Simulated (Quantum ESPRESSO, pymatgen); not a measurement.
# HfMo2: relaxed cells against the measured structure, part 2 of 2

The experiment: a structure determination of HfMo2 (Metallofizika (Akad. Nauk Ukraiskoi SSR, Inst. Metallofiziki) 46 84 1973; from the Crystallography Open Database) gives coordinates of symmetry Fd-3m and, in the standard setting, a = 7.5500 Å; the temperature isn't stated. Of 3 other database entries left by a screen for date, conditions and known doubts (one for each paper, copies merged, outliers from papers on other subjects dropped), 2 agree within 0.3 % on the edges; their volumes differ by -0.2 to +1.1 %. The edges are given to two decimals, so volume errors under about 0.2 % aren't resolved. The calculations give a static lattice, without the thermal and zero-point expansion that the measured cell holds, so a cell somewhat smaller than measured can be the better one. How near does each level of theory come, and at what cost?

Plane-wave DFT relaxations.

So far, conv a (Å): step 2 (PBEsol, the base run (Quantum ESPRESSO, GBRV 1.5 ultrasoft)) 7.49; step 3 (LDA) 7.43; step 4 (vdW-DF-cx) 7.49.

**6. rVV10**

Level of this step: DFT, rVV10, plane waves, GBRV 1.5 ultrasoft potentials, scalar-relativistic, no spin, cell and ions relaxed at zero pressure, no thermal or zero-point expansion (Quantum ESPRESSO).

rVV10 joins a stiff exchange to a nonlocal correlation term; it runs on the PBE potentials.

File pw.in:

```
&control
  calculation = 'vc-relax'
  pseudo_dir = './'
  outdir = './tmp'
  disk_io = 'none'
  tstress = .true.
  tprnfor = .true.
  forc_conv_thr = 3.89e-04
  etot_conv_thr = 1.0e-4
  nstep = 60
/
&system
  ibrav = 0
  nat = 6
  ntyp = 2
  ecutwfc = 40
  ecutrho = 240
  occupations = 'smearing'
  smearing = 'fd'
  degauss = 0.00367
  input_dft = 'rvv10'
/
&electrons
  conv_thr = 3.0e-08
  mixing_beta = 0.4
  electron_maxstep = 120
/
&ions
/
&cell
  press_conv_thr = 0.15
/
ATOMIC_SPECIES
  Hf 178.490 hf_pbe_v1.uspp.F.UPF
  Mo 95.950 mo_pbe_v1.uspp.F.UPF
CELL_PARAMETERS angstrom
  0.00000000 3.77500000 3.77500000
  3.77500000 0.00000000 3.77500000
  3.77500000 3.77500000 0.00000000
ATOMIC_POSITIONS crystal
  Hf 0.00000000 0.00000000 0.00000000
  Hf 0.25000000 0.25000000 0.25000000
  Mo 0.62500000 0.62500000 0.62500000
  Mo 0.12500000 0.62500000 0.62500000
  Mo 0.62500000 0.62500000 0.12500000
  Mo 0.62500000 0.12500000 0.62500000
K_POINTS automatic
  8 8 8 0 0 0
```

Started as:

```bash
OMP_NUM_THREADS=1 mpirun -n 4 pw.x -nk 4 -in pw.in > pw.x.log
```

The program printed:

```text
[banner, memory and clock lines left out]
Program PWSCF v.7.5 starts

          URL

     IMPORTANT: XC functional enforced from input :
     Exchange-correlation= RVV10
                           (   1   4  13   4  26   0   0)
     Any further DFT definition will be discarded
     Please, verify this is what you really want

     Message from routine setup:
     using ibrav=0 with symmetry is DISCOURAGED, use correct ibrav instead

     G-vector sticks info
[...]
Computing stress (Cartesian axis) and pressure

     negative rho (up, down):  2.226E-01 0.000E+00
          total   stress  (Ry/bohr**3)                   (kbar)     P=        0.10
[...]
0.00000000   0.00000070  -0.00000000            0.00        0.10       -0.00
   0.00000000   0.00000000   0.00000070            0.00        0.00        0.10

     Message from routine punch:
     Nothing written, as per user request (disk_io='none')

     [... timings left out ...]
[key lines of the parts left out:]
!    total energy              =    -876.18936158 Ry
the Fermi energy is    17.7445 ev
convergence has been achieved in  19 iterations
```

It took 4.3 min on 4 MPI ranks of Arm Neoverse V1, shared host; peak memory 1.1 GiB.

Conventional cell: a = 7.6076 Å (+0.76 %); volume 18.346 Å³ an atom.

rVV10: volume error +2.3 %, against -2.5 % for PBEsol; the edges move by 1.63 % at most.

**7. rev-vdW-DF2**

rev-vdW-DF2 pairs the second vdW-DF kernel with a softer exchange; it runs on the PBE potentials.

Changes to pw.in since step 6:

```diff
@@ -20,3 +20,3 @@
   degauss = 0.00367
-  input_dft = 'rvv10'
+  input_dft = 'vdw-df2-b86r'
 /
```

The program printed:

```text
[banner, memory and clock lines left out]
Program PWSCF v.7.5 starts

          URL

     IMPORTANT: XC functional enforced from input :
     Exchange-correlation= VDW-DF2-B86R
                           (   1   4  26   0   2   0   0)
     Any further DFT definition will be discarded
     Please, verify this is what you really want

     Message from routine setup:
     using ibrav=0 with symmetry is DISCOURAGED, use correct ibrav instead

[...]
-0.00000000   0.00000000  -0.00000076           -0.00        0.00       -0.11

     Message from routine punch:
     Nothing written, as per user request (disk_io='none')

     [... timings left out ...]
Note: The following floating-point exceptions are signalling: IEEE_UNDERFLOW_FLAG
Note: The following floating-point exceptions are signalling: IEEE_UNDERFLOW_FLAG
Note: The following floating-point exceptions are signalling: IEEE_UNDERFLOW_FLAG
Note: The following floating-point exceptions are signalling: IEEE_UNDERFLOW_FLAG
[key lines of the parts left out:]
!    total energy              =    -873.88500549 Ry
the Fermi energy is    18.2978 ev
convergence has been achieved in  18 iterations
```

Elapsed: 4.6 min, on 4 MPI ranks; peak memory 1.1 GiB.

Conventional cell: a = 7.5194 Å (-0.40 %); volume 17.715 Å³ an atom.

rev-vdW-DF2: volume error -1.2 %, against -2.5 % for PBEsol; the edges move by 0.45 % at most.

**8. PBEsol (QE, PseudoDojo)**

Quantum ESPRESSO runs PBEsol again with another set of potentials, PseudoDojo 0.4.1 norm-conserving, and a cutoff of 1143 eV that wasn't tested.

Changes to pw.in since step 7:

```diff
@@ -15,4 +15,4 @@
   ntyp = 2
-  ecutwfc = 40
-  ecutrho = 240
+  ecutwfc = 84
+  ecutrho = 336
   occupations = 'smearing'
@@ -20,3 +20,2 @@
   degauss = 0.00367
-  input_dft = 'vdw-df2-b86r'
 /
@@ -33,4 +32,4 @@
 ATOMIC_SPECIES
-  Hf 178.490 hf_pbe_v1.uspp.F.UPF
-  Mo 95.950 mo_pbe_v1.uspp.F.UPF
+  Hf 178.490 Hf.upf
+  Mo 95.950 Mo.upf
 CELL_PARAMETERS angstrom
```

The program printed:

```text
[banner, memory and clock lines left out]
Program PWSCF v.7.5 starts

          URL

     Message from routine setup:
     using ibrav=0 with symmetry is DISCOURAGED, use correct ibrav instead

     G-vector sticks info

     bravais-lattice index     =            0
     lattice parameter (alat)  =      10.0886  a.u.
     unit-cell volume          =     726.0683 (a.u.)^3
     number of atoms/cell      =            6
[...]
Total force =     0.000000     Total SCF correction =     0.000000

     Computing stress (Cartesian axis) and pressure

          total   stress  (Ry/bohr**3)                   (kbar)     P=       -0.06
[...]
0.00000000  -0.00000042   0.00000000            0.00       -0.06        0.00
  -0.00000000   0.00000000  -0.00000042           -0.00        0.00       -0.06

     Message from routine punch:
     Nothing written, as per user request (disk_io='none')

     [... timings left out ...]
[key lines of the parts left out:]
!    total energy              =    -787.80737478 Ry
the Fermi energy is    18.3854 ev
convergence has been achieved in  16 iterations
```

The job ended after 5.9 min (4 MPI ranks; peak memory 0.72 GiB; 24 min of CPU time).

Conventional cell: a = 7.4963 Å (-0.71 %); volume 17.552 Å³ an atom.

PBEsol (QE, PseudoDojo): volume error -2.1 %, against -2.5 % for PBEsol; the edges move by 0.14 % at most.

**9. PBEsol-D3(BJ)**

Semilocal functionals miss long-range dispersion, so an attractive term is added, which should shrink the cell.

Changes to pw.in since step 8:

```diff
@@ -15,4 +15,4 @@
   ntyp = 2
-  ecutwfc = 84
-  ecutrho = 336
+  ecutwfc = 40
+  ecutrho = 240
   occupations = 'smearing'
@@ -20,2 +20,5 @@
   degauss = 0.00367
+  vdw_corr = 'dft-d3'
+  dftd3_version = 4
+  dftd3_threebody = .false.
 /
@@ -32,4 +35,4 @@
 ATOMIC_SPECIES
-  Hf 178.490 Hf.upf
-  Mo 95.950 Mo.upf
+  Hf 178.490 hf_pbesol_v1.uspp.F.UPF
+  Mo 95.950 mo_pbesol_v1.uspp.F.UPF
 CELL_PARAMETERS angstrom
```

The program printed:

```text
[banner, memory and clock lines left out]
Program PWSCF v.7.5 starts

          URL

     Message from routine setup:
     using ibrav=0 with symmetry is DISCOURAGED, use correct ibrav instead

     G-vector sticks info

     bravais-lattice index     =            0
     lattice parameter (alat)  =      10.0886  a.u.
     unit-cell volume          =     726.0683 (a.u.)^3
     number of atoms/cell      =            6
[...]
-0.00000000  -0.00000000   0.00000207           -0.00       -0.00        0.30

     Message from routine punch:
     Nothing written, as per user request (disk_io='none')

     [... timings left out ...]
Note: The following floating-point exceptions are signalling: IEEE_UNDERFLOW_FLAG
Note: The following floating-point exceptions are signalling: IEEE_UNDERFLOW_FLAG
Note: The following floating-point exceptions are signalling: IEEE_UNDERFLOW_FLAG
Note: The following floating-point exceptions are signalling: IEEE_UNDERFLOW_FLAG
[key lines of the parts left out:]
!    total energy              =    -874.78638182 Ry
the Fermi energy is    19.1649 ev
convergence has been achieved in  17 iterations
```

The job ended after 3.8 min (4 MPI ranks; peak memory 0.83 GiB; 15 min of CPU time).

Conventional cell: a = 7.4164 Å (-1.77 %); volume 16.997 Å³ an atom.

PBEsol-D3(BJ): volume error -5.2 %, against -2.5 % for PBEsol; the edges move by 0.93 % at most.

**10. Side by side**

| run | Δa (%) | ΔV (%) | wall time |
| --- | --- | --- | --- |
| PBEsol | -0.85 | -2.5 | 4 min |
| LDA | -1.53 | -4.5 | 3.9 min |
| vdW-DF-cx | -0.81 | -2.4 | 4.6 min |
| rVV10 | +0.76 | +2.3 | 4.3 min |
| rev-vdW-DF2 | -0.40 | -1.2 | 4.6 min |
| PBEsol (QE, PseudoDojo) | -0.71 | -2.1 | 5.9 min |
| PBEsol-D3(BJ) | -1.77 | -5.2 | 3.8 min |

Quantum ESPRESSO times are on 4 MPI ranks of Arm Neoverse V1, shared host.

**11. What came out**

- measured volume: 17.932 Å³ an atom
- range over the levels shown, base settings: -5.2 to +2.3 %
- a, rev-vdW-DF2: 7.5194 Å (measured 7.5500 Å)

In words: Among the levels shown here at base settings, second runs of a level in another program or with other potentials apart, nearest the measured volume is rev-vdW-DF2 (-1.2 %) and furthest PBEsol-D3(BJ) (-5.2 %). Thermal and zero-point motion add to the measured volume, from a few tenths of a percent in stiff or open networks to a few percent in soft salts, soft metals and crystals of the lightest elements, and a static lattice lacks it, so the fair target lies somewhat below the measured value, by an amount that wasn't calculated. The other entries differ from the reference by up to 1.1 % in volume. The order among levels that lie close together is therefore not settled, and convergence was looked at for the base level at most. PBEsol adds 2.0 points of volume to LDA, and both lie below the measurement. Dispersion changes the volume by -2.7 points in PBEsol-D3(BJ). PBEsol (QE, PseudoDojo) lands +0.4 points from the PBEsol run with GBRV potentials; its own cutoff and mesh weren't tested. No run shown here has spin-orbit coupling, which can matter for elements this heavy. Among the Quantum ESPRESSO levels shown, wall times run from 3.8 min (PBEsol-D3(BJ)) to 4.6 min (rev-vdW-DF2); they depend on the number of relaxation steps and on a shared host as well as on the functional. The series held 7 more runs that this account leaves out, of which 2 used unsound settings on purpose. Their results may lie outside the ranges given here.

[Logs are printed without paths, hosts, clocks, repeated set-up lines and the standing remarks that a program may print on its own settings, such as how far it seeks lower states.]

[Hosts, paths, dates, database ids (printed as entryN), source tags and the programs' standing remarks are cut or masked in the printed files.]

[Quantum ESPRESSO's closing line is left out.]
